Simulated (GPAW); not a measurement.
# Cost against accuracy in the optics of CdS (Hawleyite)

How far do the settings move the optical read-outs of CdS (Hawleyite)?

Calculated with GPAW 26.7.0; DFT, PBE, plane-wave PAW (GPAW data sets), scalar-relativistic, RPA, optical limit.

### 1. The starting structure

Symmetry: F-43m, No. 216, cubic system. The conventional cell has a = 5.833 Å, b = 5.833 Å, c = 5.833 Å, α = 90.00°, β = 90.00°, γ = 90.00°. Cd has 4 S at 2.53 Å nearest. S has 4 Cd at 2.53 Å nearest. Farther neighbours and most contacts between anions are not listed.

Coordinates:

```cif
data_structure
_symmetry_space_group_name_H-M 'P 1'
_symmetry_Int_Tables_number 1
_cell_length_a 4.1246
_cell_length_b 4.1246
_cell_length_c 4.1246
_cell_angle_alpha 60.000
_cell_angle_beta 60.000
_cell_angle_gamma 60.000
_cell_volume 49.62
loop_
_atom_site_label
_atom_site_type_symbol
_atom_site_fract_x
_atom_site_fract_y
_atom_site_fract_z
_atom_site_occupancy
Cd1 Cd 0.00000 0.00000 0.00000 1
S2 S 0.75000 0.75000 0.75000 1
```

### 2. Ground state

The self-consistent density comes first; it also tells whether there is a gap, which decides the occupations and the need for a Drude term.

This step: DFT, PBE, plane-wave PAW (GPAW data sets), scalar-relativistic, ground state (GPAW 26.7.0).

gs.py

```python
from ase import Atoms
from ase.dft.bandgap import bandgap
from gpaw import GPAW, PW, FermiDirac

atoms = Atoms(['Cd', 'S'],
              cell=[[0.000000000000, 2.916500000000, 2.916500000000],
                    [2.916500000000, 0.000000000000, 2.916500000000],
                    [2.916500000000, 2.916500000000, 0.000000000000]],
              scaled_positions=[[0.000000000000, 0.000000000000, 0.000000000000],
                                [0.750000000000, 0.750000000000, 0.750000000000]],
              pbc=[True, True, True])
atoms.calc = GPAW(mode=PW(500), xc='PBE', kpts={'size': (7, 7, 7), 'gamma': True},
                  occupations=FermiDirac(0.05), maxiter=150, txt='gs.txt')
print('energy (eV)', atoms.get_potential_energy())
print('Fermi level (eV)', atoms.calc.get_fermi_level())
print('valence electrons', atoms.calc.get_number_of_electrons())
print('gap (eV)', bandgap(atoms.calc, output=None)[0])
print('direct gap (eV)', bandgap(atoms.calc, direct=True, output=None)[0])
atoms.calc.write('gs.gpw')
```

On the command line:

```console
$ OMP_NUM_THREADS=1 python gs.py
```

Numbers of over 12 decimals in the logs are rounded to 6 here.

Output:

```text
__  _  _
 | _ |_)|_||  |
 |__||  | ||/\| - 26.7.0

Versions:
  Python: 3.12.14
  ASE:    3.29.0
  Numpy:  2.5.5
  Scipy:  1.18.1
  Libxc:  7.0.0

Input parameters:
  mode=PW(ecut=500.0),
  kpts=MonkhorstPack(size=(7, 7, 7), gamma=True),
  maxiter=150,
  occupations=Occupations(name='fermi-dirac', width=0.05, fixmagmom=False),
  xc=XC(name='PBE')

Diagonalizing LCAO Hamiltonian
Converting LCAO to pw mode

[...]
|          1 |        -4.089 |     2.000 |
|          2 |        -4.089 |     2.000 |
[...]
|         11 |        10.092 |     0.000 |
|         12 |        10.092 |     0.000 |

Gap: 1.127 eV
Transition (v -> c):
  (s=0, k=0, n=8, [0.00, 0.00, 0.00]) -> (s=0, k=0, n=9, [0.00, 0.00, 0.00])
No difference between direct/indirect transitions

--- standard output ---
energy (eV) -6.317630
Fermi level (eV) 4.198493
valence electrons 18.0
gap (eV) 1.127277
direct gap (eV) 1.127277
[key lines of the parts left out:]
Converged in 8 steps
Free energy:      -6.317630
dipole moment: (-16.474158, -16.474158, -16.474158)  # |e|*Ang
```

It took 8.1 s on 1 thread of Arm Neoverse V1, shared host; peak memory 0.14 GiB.

Read-outs, printed or worked out from the files:

```
energy                 : -6.318 eV
Fermi energy           : 4.198 eV
gap on the k-mesh      : 1.127 eV
direct gap on the mesh : 1.127 eV
electrons              : 18
```

There is a gap, 1.13 eV on this mesh (points off the mesh can give less), so no carriers' term is needed.

### 3. Bands for the response

The response needs many more empty bands than the density does.

This step: DFT, PBE, plane-wave PAW (GPAW data sets), scalar-relativistic, bands at fixed density (GPAW 26.7.0).

nscf.py

```python
from ase.dft.bandgap import bandgap
from gpaw import GPAW, FermiDirac

calc = GPAW('gs.gpw').fixed_density(kpts={'size': (10, 10, 10), 'gamma': True}, nbands=41, convergence={'bands': 35},
                                    occupations=FermiDirac(0.001), txt='nscf.txt')
print('gap (eV)', bandgap(calc, output=None)[0])
print('direct gap (eV)', bandgap(calc, direct=True, output=None)[0])
print('top band over the Fermi level (eV)', min(calc.get_eigenvalues(kpt=k)[34] for k in range(len(calc.get_ibz_k_points()))) - calc.get_fermi_level())
calc.write('full.gpw', mode='all')
```

On the command line:

```console
$ OMP_NUM_THREADS=1 python nscf.py
```

Output:

```text
Diagonalizing LCAO Hamiltonian
Converting LCAO to pw mode
convergence criteria:
- Maximum integral of absolute [eigenst]ate change: 4e-08 eV^2 / valence electron
maximum number of iterations: 150

SCF iterations
|iter     |      energy | eigst |  dens |
|iter:   1||             | +3.57 |       |
|iter:   2||             | +2.03 |       |
|iter:   3||             | +1.00 |       |
[...]
|iter:  14||             | -6.70 |       |
|iter:  15||             | -7.26 |       |
|iter:  16||             | -7.69c|       |
SCF steps: 16
  __  _  _
 | _ |_)|_||  |
 |__||  | ||/\| - 26.7.0

Versions:
  Python: 3.12.14
  ASE:    3.29.0
  Numpy:  2.5.5
  Scipy:  1.18.1
  Libxc:  7.0.0

Input parameters:
  mode=PW(ecut=500.0),
  convergence={'bands': 35},
  gpts=array([24, 24, 24]),
  kpts=MonkhorstPack(size=(10, 10, 10), gamma=True),
  maxiter=150,
  nbands=41,
  occupations=Occupations(name='fermi-dirac', width=0.001, fixmagmom=False),
  parallel={},
  xc=XC(name='PBE')

--- standard output ---
gap (eV) 1.127277
direct gap (eV) 1.127277
top band over the Fermi level (eV) 31.197092
```

It took 82 s on 1 thread; peak memory 0.2 GiB.

### 4. Dielectric function, RPA

Local fields let the induced charge screen the field inside the cell, which as a rule lowers ε, most along directions where the density is uneven.

This step: DFT, PBE, plane-wave PAW (GPAW data sets), scalar-relativistic, RPA, optical limit (GPAW 26.7.0).

df.py

```python
from gpaw.response.df import DielectricFunction

df = DielectricFunction('full.gpw', frequencies={'type': 'nonlinear', 'domega0': 0.03, 'omega2': 8},
                        ecut=60,
                        eta=0.1,
                        nbands=35,
                        txt='df.txt')
for direction in ['x']:
    df.get_dielectric_function(xc='RPA', direction=direction, filename=f'df_{direction}.csv')
```

On the command line:

```console
$ OMP_NUM_THREADS=1 python df.py
```

Output:

```text
Using integrator: PointIntegrator
NonLinearFrequencyDescriptor(from 0.000 to 49.462 eV, 464 points)
Nonperiodic BCs:  [False False False]
Using integrator: PointIntegrator
NonLinearFrequencyDescriptor(from 0.000 to 49.462 eV, 464 points)
Nonperiodic BCs:  [False False False]

Calculating chi0 body with:
    Ground state adapter containing:
    Number of spins: 1
    Number of kpoints: 1000
    Number of irreducible kpoints: 47
    Number of completely occupied states: 9
    Number of partially occupied states: 9

    Linear response parametrization:
    q_c: [0.0, 0.0, 0.0]
[...]
Calculating chi0 optical extensions with:
    Ground state adapter containing:
    Number of spins: 1
    Number of kpoints: 1000
    Number of irreducible kpoints: 47
    Number of completely occupied states: 9
    Number of partially occupied states: 9

    Linear response parametrization:
    Number of frequency points: 464
    Planewave cutoff: 60.0
    Number of bands: 35
    Number of planewaves: 59
    Broadening (eta): 0.1
Integrating chi0 head and wings.

Symmetries of q_c:
    Direct symmetries (Uq -> q): 24
    Indirect symmetries (TUq -> q): 24
In total 48 allowed symmetries.

47 groups of equivalent kpoints. 95.3% reduction.

Integral kind: spectral function wings
```

Wall time 10 s (1 thread); peak memory 0.29 GiB.

Read-outs, printed or worked out from the files:

| Property | Result |
| --- | --- |
| electronic dielectric constant ε∞, mean over x, y and z (by symmetry where fewer were run) | 5.927 |

The Im ε, E ∥ x has structure finer than the step of the table below, so its rows give means over 0.5 eV, whole bins alone (the curve runs from 0 to 21.9 eV). Peaks (eV: height): 1.84: 3.21, 3.34: 3.29, 3.85: 6.04, 4.24: 6.05, 5.17: 5.43, 6.02: 7.13, 7.61: 5.92.

Sum at mesh points, not converged in k; values under the direct gap are tails of Lorentzian lines. Table of Im ε, E ∥ x by photon energy; means over each step:

```csv
photon energy (eV),"Im ε, E ∥ x"
0.5,0.0792
1.0,0.876
1.5,0.739
2.0,1.94
2.5,1.66
3.0,2.62
3.5,3.05
4.0,4.79
4.5,4.49
5.0,4.30
5.5,5.20
6.0,6.60
6.5,5.05
7.0,4.32
7.5,5.26
8.0,4.83
8.5,4.26
9.0,2.74
9.5,2.16
10.0,1.63
10.5,1.52
11.0,1.44
11.5,1.48
12.0,1.27
12.5,1.20
13.0,1.04
13.5,0.847
14.0,0.974
14.5,0.997
15.0,0.746
15.5,0.605
16.0,0.530
16.5,0.505
17.0,0.568
17.5,0.580
18.0,0.507
18.5,0.471
19.0,0.452
19.5,0.476
20.0,0.513
20.5,0.448
21.0,0.388
21.5,0.362
```

### 5. ALDA kernel

ALDA on top of RPA lets exchange and correlation respond too.

This step: DFT, PBE, plane-wave PAW (GPAW data sets), scalar-relativistic, linear-response TDDFT with the ALDA kernel, optical limit (GPAW 26.7.0).

Changes to df.py since step 4:

```diff
@@ -8,2 +8,2 @@
 for direction in ['x']:
-    df.get_dielectric_function(xc='RPA', direction=direction, filename=f'df_{direction}.csv')
+    df.get_dielectric_function(xc='ALDA', direction=direction, filename=f'df_{direction}.csv')
```

On the command line:

```console
$ OMP_NUM_THREADS=1 python df.py
```

Output:

```text
Using integrator: PointIntegrator
NonLinearFrequencyDescriptor(from 0.000 to 49.462 eV, 464 points)
Nonperiodic BCs:  [False False False]
Using integrator: PointIntegrator
NonLinearFrequencyDescriptor(from 0.000 to 49.462 eV, 464 points)
Nonperiodic BCs:  [False False False]

Calculating chi0 body with:
    Ground state adapter containing:
    Number of spins: 1
    Number of kpoints: 1000
    Number of irreducible kpoints: 47
    Number of completely occupied states: 9
    Number of partially occupied states: 9

    Linear response parametrization:
    q_c: [0.0, 0.0, 0.0]
[...]
Calculating chi0 optical extensions with:
    Ground state adapter containing:
    Number of spins: 1
    Number of kpoints: 1000
    Number of irreducible kpoints: 47
    Number of completely occupied states: 9
    Number of partially occupied states: 9

    Linear response parametrization:
    Number of frequency points: 464
    Planewave cutoff: 60.0
    Number of bands: 35
    Number of planewaves: 59
    Broadening (eta): 0.1
Integrating chi0 head and wings.

Symmetries of q_c:
    Direct symmetries (Uq -> q): 24
    Indirect symmetries (TUq -> q): 24
In total 48 allowed symmetries.

47 groups of equivalent kpoints. 95.3% reduction.

Integral kind: spectral function wings
```

The job ended after 12 s (1 thread; peak memory 0.65 GiB).

Read-outs, printed or worked out from the files:

| Property | Result |
| --- | --- |
| electronic dielectric constant ε∞, mean over x, y and z (by symmetry where fewer were run) | 6.196 |

The Im ε has structure finer than the step of the table below, so its rows give means over 0.5 eV, whole bins alone (the curve runs from 0 to 21.9 eV). Peaks (eV: height): base run 1.84: 3.21, 3.34: 3.29, 3.85: 6.04, 4.24: 6.05, 5.17: 5.43, 6.02: 7.13, 7.61: 5.92; ALDA kernel 1.84: 3.40, 3.34: 3.62, 3.85: 6.71, 4.24: 6.68, 5.17: 5.89, 6.02: 7.26, 7.61: 6.13.

The runs together. Table of Im ε by photon energy; means over each step:

```csv
photon energy (eV),base run,ALDA kernel
0.5,0.0792,0.0833
1.0,0.876,0.909
1.5,0.739,0.784
2.0,1.94,2.06
2.5,1.66,1.82
3.0,2.62,2.90
3.5,3.05,3.43
4.0,4.79,5.31
4.5,4.49,4.76
5.0,4.30,4.70
5.5,5.20,5.59
6.0,6.60,6.77
6.5,5.05,5.10
7.0,4.32,4.50
7.5,5.26,5.49
8.0,4.83,4.94
8.5,4.26,4.20
9.0,2.74,2.70
9.5,2.16,2.15
10.0,1.63,1.66
10.5,1.52,1.57
11.0,1.44,1.51
11.5,1.48,1.57
12.0,1.27,1.30
12.5,1.20,1.21
13.0,1.04,0.993
13.5,0.847,0.853
14.0,0.974,0.986
14.5,0.997,1.00
15.0,0.746,0.721
15.5,0.605,0.590
16.0,0.530,0.523
16.5,0.505,0.523
17.0,0.568,0.575
17.5,0.580,0.575
18.0,0.507,0.504
18.5,0.471,0.451
19.0,0.452,0.448
19.5,0.476,0.491
20.0,0.513,0.526
20.5,0.448,0.439
21.0,0.388,0.393
21.5,0.362,0.352
```

ε∞ goes from 5.93 to 6.20, at about the same cost with the bands' step included (this step alone took 12 s, against 10 s).

### 6. What came out

- electronic dielectric constant ε∞, mean over x, y and z (by symmetry where fewer were run) (RPA): 5.93

What this shows: ε∞ moves in “ALDA kernel” (+5 %). On the mesh the gap is 1.13 eV and the least direct gap 1.13 eV. In the base spectrum excitons and phonon-assisted transitions are missing; PBE gaps are as a rule too small, which pulls the onset down and ε∞ up. In this version of GPAW the matrix elements of the optical limit are incomplete, which can lower ε − 1 by up to a tenth where first-row anions or d states rule, and shift it by more in d metals. In the base run the sum runs over mesh points 0.19 Å⁻¹ apart with no interpolation, so peaks are partly noise of the mesh; over so small a direct gap single mesh points weigh heavily, so ε∞, n and their changes from run to run can be far off.

[Machine, clock and banner lines and Python warnings are left out of the logs.]

[Logs are printed without paths, hosts, clocks, repeated set-up lines and the standing remarks that a program may print on its own settings, such as how far it seeks lower states.]

[Hosts, paths, dates, database ids (printed as entryN), source tags and the programs' standing remarks are cut or masked in the printed files.]
